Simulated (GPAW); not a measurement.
## Quasiparticle gap of GaP (P6_3mc) in GPAW

Wanted: ground state, empty states, screening and self-energy for GaP (P6_3mc).

Main program and level: GPAW 26.7.0; LDA and many-body steps on it, plane waves.

This is a report of a sequence of runs, with most program output left out.

### Step 1. The structure

Symmetry: P6_3mc, No. 186, hexagonal system. The conventional cell has a = 3.842 Å, b = 3.842 Å, c = 6.333 Å, α = 90.00°, β = 90.00°, γ = 120.00°. Ga has 4 P at 2.36 to 2.37 Å nearest. Nearest to P lie 4 Ga at 2.36 to 2.37 Å. Farther neighbours are not listed.

The cell and positions are those that the Materials Project relaxed with its own functionals (PBE, PBE+U or r2SCAN), kept fixed. This is not the form that GaP usually takes at ambient conditions.

### Step 2. Ground state

This step: GPAW 26.7.0; DFT, LDA, plane waves, PAW.

The ground-state density comes first.

run.py reads:

```python
import json
import numpy as np
from gpaw.mpi import world
from ase import Atoms
from gpaw import GPAW, PW, FermiDirac

atoms = Atoms(['Ga', 'Ga', 'P', 'P'],
    cell=[[3.8417188846, 0.0000000000, 0.0000000000],
      [-1.9208594423, 3.3270261483, 0.0000000000],
      [0.0000000000, 0.0000000000, 6.3329327300]],
    scaled_positions=[[0.6666666667, 0.3333333333, 0.5000544900],
      [0.3333333333, 0.6666666667, 0.0000544900],
      [0.6666666667, 0.3333333333, 0.8739455100],
      [0.3333333333, 0.6666666667, 0.3739455100]],
    pbc=(True, True, True))
calc = GPAW(mode=PW(450),
    xc='LDA',
    kpts={'size': (6, 6, 4), 'gamma': True},
    occupations=FermiDirac(0.001),
    nbands=-8,
    convergence={'density': 1e-6, 'bands': -3},
    maxiter=100,
    txt='gs.txt')
atoms.calc = calc
res = {'energy': atoms.get_potential_energy()}
kpts = calc.get_ibz_k_points()
res['kpts'] = kpts
res['eigenvalues'] = [calc.get_eigenvalues(kpt=k) for k in range(len(kpts))]
res['n_electrons'] = calc.get_number_of_electrons()
calc.write('gs.gpw')

if world.rank == 0:
    with open('result.json', 'w') as f:
        json.dump(res, f, default=lambda x: x.tolist())
```

Run with:

```console
$ mpirun -n 4 gpaw python run.py
```

It took 3.9 s on 4 MPI ranks of Arm Neoverse V2, shared host; peak memory 0.62 GiB.

This step gave:

* total energy: -20.67 eV
* gap: 1.244 eV
* k of the valence top: 0, 0, 0
* k of the conduction bottom: 0, 0, 0
* least direct gap: 1.244 eV

The gap is direct, at Γ.

### Step 3. Bands along the symmetry lines

Levels along a band path, at the cheap level, show where the edges lie and whether the meshes to come will hold them.

run.py reads:

```python
import json
import numpy as np
from gpaw.mpi import world
from gpaw import GPAW

path = [[0.000000, 0.000000, 0.000000],
    [0.062500, 0.000000, 0.000000],
    [0.125000, 0.000000, 0.000000],
    [0.187500, 0.000000, 0.000000],
    [0.250000, 0.000000, 0.000000],
    [0.312500, 0.000000, 0.000000],
    [0.375000, 0.000000, 0.000000],
    [0.437500, 0.000000, 0.000000],
    [0.500000, 0.000000, 0.000000],
    [0.479167, 0.041667, 0.000000],
    [0.458333, 0.083333, 0.000000],
    [0.437500, 0.125000, 0.000000],
    [0.416667, 0.166667, 0.000000],
    [0.395833, 0.208333, 0.000000],
    [0.375000, 0.250000, 0.000000],
    [0.354167, 0.291667, 0.000000],
    [0.333333, 0.333333, 0.000000],
    [0.291667, 0.291667, 0.000000],
    [0.250000, 0.250000, 0.000000],
    [0.208333, 0.208333, 0.000000],
    [0.166667, 0.166667, 0.000000],
    [0.125000, 0.125000, 0.000000],
    [0.083333, 0.083333, 0.000000],
    [0.041667, 0.041667, 0.000000],
    [0.000000, 0.000000, 0.000000],
    [0.000000, 0.000000, 0.062500],
    [0.000000, 0.000000, 0.125000],
    [0.000000, 0.000000, 0.187500],
    [0.000000, 0.000000, 0.250000],
    [0.000000, 0.000000, 0.312500],
    [0.000000, 0.000000, 0.375000],
    [0.000000, 0.000000, 0.437500],
    [0.000000, 0.000000, 0.500000],
    [0.062500, 0.000000, 0.500000],
    [0.125000, 0.000000, 0.500000],
    [0.187500, 0.000000, 0.500000],
    [0.250000, 0.000000, 0.500000],
    [0.312500, 0.000000, 0.500000],
    [0.375000, 0.000000, 0.500000],
    [0.437500, 0.000000, 0.500000],
    [0.500000, 0.000000, 0.500000],
    [0.479167, 0.041667, 0.500000],
    [0.458333, 0.083333, 0.500000],
    [0.437500, 0.125000, 0.500000],
    [0.416667, 0.166667, 0.500000],
    [0.395833, 0.208333, 0.500000],
    [0.375000, 0.250000, 0.500000],
    [0.354167, 0.291667, 0.500000],
    [0.333333, 0.333333, 0.500000],
    [0.291667, 0.291667, 0.500000],
    [0.250000, 0.250000, 0.500000],
    [0.208333, 0.208333, 0.500000],
    [0.166667, 0.166667, 0.500000],
    [0.125000, 0.125000, 0.500000],
    [0.083333, 0.083333, 0.500000],
    [0.041667, 0.041667, 0.500000],
    [0.000000, 0.000000, 0.500000],
    [0.500000, 0.000000, 0.500000],
    [0.500000, 0.000000, 0.437500],
    [0.500000, 0.000000, 0.375000],
    [0.500000, 0.000000, 0.312500],
    [0.500000, 0.000000, 0.250000],
    [0.500000, 0.000000, 0.187500],
    [0.500000, 0.000000, 0.125000],
    [0.500000, 0.000000, 0.062500],
    [0.500000, 0.000000, 0.000000],
    [0.333333, 0.333333, 0.500000],
    [0.333333, 0.333333, 0.437500],
    [0.333333, 0.333333, 0.375000],
    [0.333333, 0.333333, 0.312500],
    [0.333333, 0.333333, 0.250000],
    [0.333333, 0.333333, 0.187500],
    [0.333333, 0.333333, 0.125000],
    [0.333333, 0.333333, 0.062500],
    [0.333333, 0.333333, 0.000000]]
calc = GPAW('gs.gpw').fixed_density(kpts=path,
    symmetry='off',
    nbands=18,
    convergence={'bands': 14},
    txt='bands.txt')
res = {}
kpts = calc.get_ibz_k_points()
res['kpts'] = kpts
res['eigenvalues'] = [calc.get_eigenvalues(kpt=k) for k in range(len(kpts))]
res['n_electrons'] = calc.get_number_of_electrons()

if world.rank == 0:
    with open('result.json', 'w') as f:
        json.dump(res, f, default=lambda x: x.tolist())
```

Run with:

```console
$ mpirun -n 4 gpaw python run.py
```

The job ended after 6.7 s (4 MPI ranks; peak memory 0.71 GiB).

This step gave:

```
gap                        : 1.244 eV
k of the valence top       : 0, 0, 0
k of the conduction bottom : 0, 0, 0
least direct gap           : 1.244 eV
```

The gap is 1.244 eV, as in the run before at this level.

The electronic bands at the labelled points (eV, zero at the top of the highest filled band; v1 is the highest filled band, c1 the lowest empty one):

```
    point     v4     v3     v2     v1    c1    c2    c3    c4
        Γ  -1.25  -0.19   0.00   0.00  1.24  1.70  3.58  3.58
  halfway  -3.21  -2.15  -1.07  -0.68  1.90  2.96  4.23  4.54
        M  -4.24  -2.76  -2.53  -1.22  1.39  2.78  3.71  4.57
  halfway  -4.28  -3.50  -2.64  -2.21  2.68  3.09  4.08  5.36
        K  -4.74  -3.17  -3.17  -2.92  2.07  4.94  4.94  6.69
  halfway  -3.71  -2.87  -1.31  -1.22  3.18  3.23  3.94  4.13
        Γ  -1.25  -0.19   0.00   0.00  1.24  1.70  3.58  3.58
  halfway  -1.11  -1.11  -0.23  -0.23  1.45  2.59  3.80  3.80
        A  -0.71  -0.71  -0.71  -0.71  2.03  2.03  4.36  4.36
  halfway  -2.49  -2.49  -1.54  -1.54  2.34  2.34  4.34  4.34
        L  -2.20  -2.20  -2.12  -2.12  1.56  1.56  2.94  2.94
  halfway  -3.31  -3.31  -1.88  -1.88  2.20  2.20  4.02  4.02
        H  -4.02  -4.02  -1.75  -1.75  2.38  2.38  4.70  4.70
  halfway  -2.42  -2.42  -2.21  -2.21  3.10  3.10  4.31  4.31
        A  -0.71  -0.71  -0.71  -0.71  2.03  2.03  4.36  4.36
jump to L  -2.20  -2.20  -2.12  -2.12  1.56  1.56  2.94  2.94
  halfway  -3.53  -2.59  -2.01  -1.53  1.57  1.67  3.69  4.32
        M  -4.24  -2.76  -2.53  -1.22  1.39  2.78  3.71  4.57
jump to H  -4.02  -4.02  -1.75  -1.75  2.38  2.38  4.70  4.70
  halfway  -4.55  -3.31  -2.50  -2.50  2.86  3.56  3.56  6.28
        K  -4.74  -3.17  -3.17  -2.92  2.07  4.94  4.94  6.69
```

### Step 4. Empty states on the mesh, 3×3×2 mesh, 193 bands

The sums over transitions need many empty states on a uniform mesh; this step solves for them.

run.py reads:

```python
import json
import numpy as np
from gpaw.mpi import world
from gpaw import GPAW

calc = GPAW('gs.gpw').fixed_density(kpts={'size': (3, 3, 2), 'gamma': True},
    parallel={'domain': 1, 'band': 1},
    txt='nscf.txt')
calc.diagonalize_full_hamiltonian(nbands=193)
calc.write('full.gpw', mode='all')
res = {}
kpts = calc.get_ibz_k_points()
res['kpts'] = kpts
res['eigenvalues'] = [calc.get_eigenvalues(kpt=k) for k in range(len(kpts))]
res['n_electrons'] = calc.get_number_of_electrons()

if world.rank == 0:
    with open('result.json', 'w') as f:
        json.dump(res, f, default=lambda x: x.tolist())
```

Run with:

```console
$ mpirun -n 4 gpaw python run.py
```

The job ended after 14 s (4 MPI ranks; peak memory 1.4 GiB).

Numbers from this step:

```
gap                                                           : 1.244 eV
k of the valence top                                          : 0, 0, 0
k of the conduction bottom                                    : 0, 0, 0
least direct gap                                              : 1.244 eV
k points computed                                             : 6
lowest point of the top converged band, above the valence top : 89.3293 eV
```

On this mesh the gap is 1.244 eV.

### Step 5. Screening and self-energy, 3×3×2 mesh, 183 bands, screening to 100 eV

Now the one-shot GW correction: screening in the RPA, then the self-energy of the levels asked for.

This step: G0W0 on LDA, plane waves, PAW.

run.py reads:

```python
import json
import numpy as np
from gpaw.mpi import world
from gpaw.response.g0w0 import G0W0

gw = G0W0('full.gpw',
    filename='gw',
    kpts=[0],
    bands=(6, 10),
    ecut=100,
    nbands=183,
    integrate_gamma='WS',
    ppa=True)
gw.calculate()
res = {mode: {k: v for k, v in r.items() if k != 'sigma_eskwn'}
       for mode, r in gw.all_results.items()}

if world.rank == 0:
    with open('result.json', 'w') as f:
        json.dump(res, f, default=lambda x: x.tolist())
```

Run with:

```console
$ mpirun -n 4 gpaw python run.py
```

Elapsed: 14 s, on 4 MPI ranks; peak memory 1.1 GiB.

Numbers from this step:

| Quantity | Value |
| --- | --- |
| G0W0 gap on the points computed | 2.332 eV |
| least direct G0W0 gap on the computed points | 2.332 eV |
| Z at the valence top | 0.7746 |
| Z at the conduction bottom | 0.7904 |
| starting gap on the mesh | 1.244 eV |
| k of the valence top | 0, 0, 0 |
| k of the conduction bottom | 0, 0, 0 |

The gap on the mesh goes from 1.24 eV to 2.33 eV, a correction of +1.09 eV.

Limits: finite bands, cutoff and mesh; no spin-orbit coupling; coarse k mesh. v1 is the top filled band, c1 the lowest empty one. The levels before and after the correction (eV, zero at the valence-band top of each column):

```
           conduction bottom  valence top
Kohn-Sham               1.24         0.00
     G0W0               2.33         0.00
```

```
             level  energy (eV)
Kohn-Sham  Γ v2-v1        0.000
Kohn-Sham     Γ c1        1.244
Kohn-Sham     Γ c2        1.696
     G0W0  Γ v2-v1        0.000
     G0W0     Γ c1        2.332
     G0W0     Γ c2        2.938
```

### Step 6. Where the time went

Times are wall times on 4 MPI ranks of Arm Neoverse V2, shared host, good to a factor of about two.

```
                          step   time  share  memory (GiB)
                  ground state  3.9 s   10 %          0.62
bands along the symmetry lines  6.7 s   17 %          0.71
      empty states on the mesh   14 s   37 %           1.4
     screening and self-energy   14 s   36 %           1.1
```

### Step 7. Summary of results

```json
{
 "LDA gap": "1.24 eV, direct",
 "G0W0 gap on the mesh": "2.33 eV",
 "GW settings": "3×3×2 mesh, 183 bands, screening to 100 eV, Godby-Needs plasmon pole",
 "known limits": "not at the basis limit; no spin-orbit coupling; coarse k mesh"
}
```

In words: G0W0 moves the gap on the mesh from 1.24 eV to 2.33 eV (+1.09 eV), with Z of 0.77 and 0.79 at the edges. Only 1 of the mesh's irreducible points was corrected, so a valley elsewhere could overtake. Bands and cutoff are finite, so the gap is not at the basis limit. The miss can reach some tenths of an eV and take either sign; the mesh is an error of its own. These stock PAW sets were not made for GW; the filled d or f shell of Ga lies in the frozen core, which bears on start and correction. In the G0W0 run levels were corrected at 1 k point alone, so a gap called «on the mesh» is the least over those, and an edge elsewhere would be missed. The 3×3×2 mesh is coarse for this cell, which bears on the long-range parts of exchange and screening. The many-body steps are scalar-relativistic: spin-orbit coupling is not in them.

[Paths, hosts, dates, memory and timing lines, banners, echoed tables and standing remarks are left out of the program output.]

[Logs are printed without paths, hosts, clocks, repeated set-up lines and the standing remarks that a program may print on its own settings, such as how far it seeks lower states.]

[Runs of the session that timed out or met a known fault of the program may be left out.]

[Hosts, paths, dates, database ids (printed as entryN), source tags and the programs' standing remarks are cut or masked in the printed files.]
